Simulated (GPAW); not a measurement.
## Quasiparticle gap of Li3OBr (Pm-3m) in GPAW

How does a plane-wave GW calculation on Li3OBr (Pm-3m) run from the first input to the gap?

Calculated with GPAW 26.7.0; LDA and many-body steps on it, plane waves.

Report form: the programs' logs are mostly left out.

## 1. The structure

Symmetry: Pm-3m, No. 221, cubic system. Conventional cell: a = 3.949 Å, b = 3.949 Å, c = 3.949 Å, α = 90.00°, β = 90.00°, γ = 90.00°. Li has 2 O at 1.97 Å and 8 Li at 2.79 Å and 4 Br at 2.79 Å nearest. Nearest to Br lie 12 Li at 2.79 Å. O has 6 Li at 1.97 Å nearest. Farther neighbours and most contacts between anions are not listed.

The cell and positions are those that the Materials Project relaxed with its own functionals (PBE, PBE+U or r2SCAN), kept fixed.

## 2. Ground state

This step: GPAW 26.7.0; DFT, LDA, plane waves, PAW.

The ground-state density comes first.

File run.py:

```python
import json
import numpy as np
from gpaw.mpi import world
from ase import Atoms
from gpaw import GPAW, PW, FermiDirac

atoms = Atoms(['Li', 'Li', 'Li', 'Br', 'O'],
    cell=[[3.9486430000, 0.0000000000, 0.0000000000],
      [0.0000000000, 3.9486430000, 0.0000000000],
      [0.0000000000, 0.0000000000, 3.9486430000]],
    scaled_positions=[[0.5000000000, 0.0000000000, 0.0000000000],
      [0.0000000000, 0.0000000000, 0.5000000000],
      [0.0000000000, 0.5000000000, 0.0000000000],
      [0.5000000000, 0.5000000000, 0.5000000000],
      [0.0000000000, 0.0000000000, 0.0000000000]],
    pbc=(True, True, True))
calc = GPAW(mode=PW(600),
    xc='LDA',
    kpts={'size': (6, 6, 6), 'gamma': True},
    occupations=FermiDirac(0.001),
    nbands=-8,
    convergence={'density': 1e-6, 'bands': -3},
    maxiter=100,
    txt='gs.txt')
atoms.calc = calc
res = {'energy': atoms.get_potential_energy()}
kpts = calc.get_ibz_k_points()
res['kpts'] = kpts
res['eigenvalues'] = [calc.get_eigenvalues(kpt=k) for k in range(len(kpts))]
res['n_electrons'] = calc.get_number_of_electrons()
calc.write('gs.gpw')

if world.rank == 0:
    with open('result.json', 'w') as f:
        json.dump(res, f, default=lambda x: x.tolist())
```

Started as:

```console
mpirun -n 4 gpaw python run.py
```

Run time: 5.3 s. Hardware: 4 MPI ranks of Arm Neoverse V2, shared host; peak memory 0.67 GiB; 21 s of CPU time.

Numbers from this step:

- total energy: -22.89 eV
- gap: 4.232 eV
- k of the valence top: 0.5, 0.5, 0
- k of the conduction bottom: 0.5, 0.5, 0
- least direct gap: 4.232 eV

The gap is direct, at (0.500, 0.500, 0.000).

## 3. Empty states on the mesh, 4×4×4 mesh, 405 bands

The sums over transitions need many empty states on a uniform mesh; this step solves for them.

File run.py:

```python
import json
import numpy as np
from gpaw.mpi import world
from gpaw import GPAW

calc = GPAW('gs.gpw').fixed_density(kpts={'size': (4, 4, 4), 'gamma': True},
    parallel={'domain': 1, 'band': 1},
    txt='nscf.txt')
calc.diagonalize_full_hamiltonian(nbands=405)
calc.write('full.gpw', mode='all')
res = {}
kpts = calc.get_ibz_k_points()
res['kpts'] = kpts
res['eigenvalues'] = [calc.get_eigenvalues(kpt=k) for k in range(len(kpts))]
res['n_electrons'] = calc.get_number_of_electrons()

if world.rank == 0:
    with open('result.json', 'w') as f:
        json.dump(res, f, default=lambda x: x.tolist())
```

Started as:

```console
mpirun -n 4 gpaw python run.py
```

Run time: 29 s. Hardware: 4 MPI ranks; peak memory 2 GiB.

Numbers from this step:

```
gap                                                           : 4.232 eV
k of the valence top                                          : 0.5, 0.5, 0
k of the conduction bottom                                    : 0.5, 0.5, 0
least direct gap                                              : 4.232 eV
k points computed                                             : 10
lowest point of the top converged band, above the valence top : 190.5615 eV
```

On this mesh the gap is 4.232 eV.

## 4. Screening and self-energy, 4×4×4 mesh, 183 bands, screening to 120 eV

Now the one-shot GW correction: screening in the RPA, then the self-energy of the levels asked for.

This step: G0W0 on LDA, plane waves, PAW.

File run.py:

```python
import json
import numpy as np
from gpaw.mpi import world
from gpaw.response.g0w0 import G0W0

gw = G0W0('full.gpw',
    filename='gw',
    kpts=[0, 7],
    bands=(6, 10),
    ecut=120,
    nbands=183,
    integrate_gamma='WS',
    ppa=True)
gw.calculate()
res = {mode: {k: v for k, v in r.items() if k != 'sigma_eskwn'}
       for mode, r in gw.all_results.items()}

if world.rank == 0:
    with open('result.json', 'w') as f:
        json.dump(res, f, default=lambda x: x.tolist())
```

Started as:

```console
mpirun -n 4 gpaw python run.py
```

Wall time 68 s (4 MPI ranks); peak memory 1.2 GiB.

This step gave:

```yaml
g0w0_gap_on_the_points_computed: 6.261 eV
least_direct_g0w0_gap_on_the_computed_points: 6.261 eV
z_at_the_valence_top: 0.7709
z_at_the_conduction_bottom: 0.8447
starting_gap_on_the_mesh: 4.232 eV
k_of_the_valence_top: 0.5, 0.5, 0
k_of_the_conduction_bottom: 0.5, 0.5, 0
```

The gap on the mesh goes from 4.23 eV to 6.26 eV, a correction of +2.03 eV.

Limits: finite bands, cutoff and mesh; no spin-orbit coupling; coarse k mesh. v1 is the top filled band, c1 the lowest empty one. The levels before and after the correction (eV, zero at the valence-band top of each column):

```csv
,conduction bottom,valence top
Kohn-Sham,4.23,0.00
G0W0,6.26,0.00
```

```csv
,level,energy (eV)
Kohn-Sham,(0.5 0.5 0) v2-v1,0.000
Kohn-Sham,(0.5 0.5 0) c1,4.232
Kohn-Sham,(0.5 0.5 0) c2,5.933
G0W0,(0.5 0.5 0) v2-v1,0.000
G0W0,(0.5 0.5 0) c1,6.261
G0W0,(0.5 0.5 0) c2,7.912
```

## 5. Where the time went

Times are wall times on 4 MPI ranks of Arm Neoverse V2, shared host, good to a factor of about two.

```csv
step,time,share,memory (GiB)
ground state,5.3 s,5 %,0.67
empty states on the mesh,29 s,28 %,2.0
screening and self-energy,68 s,67 %,1.2
```

## 6. Outcome

- LDA gap: 4.23 eV, direct
- G0W0 gap on the mesh: 6.26 eV
- GW settings: 4×4×4 mesh, 183 bands, screening to 120 eV, Godby-Needs plasmon pole
- known limits: not at the basis limit; no spin-orbit coupling; coarse k mesh

**Reading.** G0W0 moves the gap on the mesh from 4.23 eV to 6.26 eV (+2.03 eV), with Z of 0.77 and 0.84 at the edges. Only 2 of the mesh's irreducible points were corrected, so a valley elsewhere could overtake. The dearest step here is «screening and self-energy». Bands and cutoff are finite, so the gap is not at the basis limit. The miss can reach some tenths of an eV and take either sign; the mesh is an error of its own. These stock PAW sets were not made for GW; the filled d or f shell of Br lies in the frozen core, which bears on start and correction. In the G0W0 run levels were corrected at 2 k points alone, so a gap called «on the mesh» is the least over those, and an edge elsewhere would be missed. The 4×4×4 mesh is coarse for this cell, which bears on the long-range parts of exchange and screening. The many-body steps are scalar-relativistic: spin-orbit coupling is not in them.

[Paths, hosts, dates, memory and timing lines, banners, echoed tables and standing remarks are left out of the program output.]

[Logs are printed without paths, hosts, clocks, repeated set-up lines and the standing remarks that a program may print on its own settings, such as how far it seeks lower states.]

[Runs of the session that timed out or met a known fault of the program may be left out.]

[Hosts, paths, dates, database ids (printed as entryN), source tags and the programs' standing remarks are cut or masked in the printed files.]
